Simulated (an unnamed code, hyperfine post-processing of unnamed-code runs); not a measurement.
# From spin density to shift: 31P in LiMnPO4

A spin-polarised calculation (DFT, r2SCAN, plane-wave PAW, default files (PAW set soft_2), collinear spin, scalar-relativistic; the unnamed code) with all Mn moments parallel (S = 2.5 each) puts a spin density ρ↑ − ρ↓ of 0.3374 e/Å³, counted along the moments, at one P nucleus (6 Mn through links of 96° (2), 114 to 120° (3) and 128 to 132° (2)). Take g = 2, spin-only moments and Θ = 0 K (a pure Curie law); γ/2π of 31P is 17.2515 MHz/T.

**Task.** Find the contact field, the hyperfine constant and the contact shift at 320 K and 380 K, supposing that the crystal is a paramagnet with these local moments at both.

1. A spin density ρ_s carries a moment density μB ρ_s, and the contact field is B_c = (2μ₀/3) μB ρ_s. For 1 e/Å³ that is 7.769 T, so B_c = 2.621 T.

2. With H = A S·I summed over the ions, A = γB_c/(2πS) = 17.2515 × 2.621 / 2.5 = 18.1 MHz.

3. In a field B0 the paramagnet reaches only a fraction of saturation, M/M_sat = g μB (S + 1) B0 / [3 k_B (T − Θ)]. At 320 K this is 4.8979e-03 per tesla, or 2.30 % at 4.7 T.

4. The shift is that fraction of B_c over B0, so B0 drops out: δ = 2.621 × 4.8979e-03 × 10⁶ = 12800 ppm at 320 K.

5. At 380 K it scales by (320 − Θ)/(380 − Θ) = 0.842, to 10800 ppm.

6. The sign says that the spin at the nucleus is parallel to the Mn moments, as where half-filled orbitals delocalise onto the site. Over this level and the 2 others of the session's ladder with the same moment and an open gap (any hybrids aside), the field runs from 2.19 to 2.62 T. Spin flips in this cell gave a rough Θ of -69 K, not relied on, which would scale the first shift by 0.82. Orbital and pseudocontact parts are not included.

Measured cost: 2.3 min on 4 threads of Arm Neoverse V2, shared host (unnamed code, SCF and fields at the nuclei, r2SCAN, spin-polarised, LiMnPO4, 28 atoms, k-mesh 4×4×3, cutoff 500 eV).

[Hosts, paths, dates, database ids (printed as entryN), source tags and the programs' standing remarks are cut or masked in the printed files.]
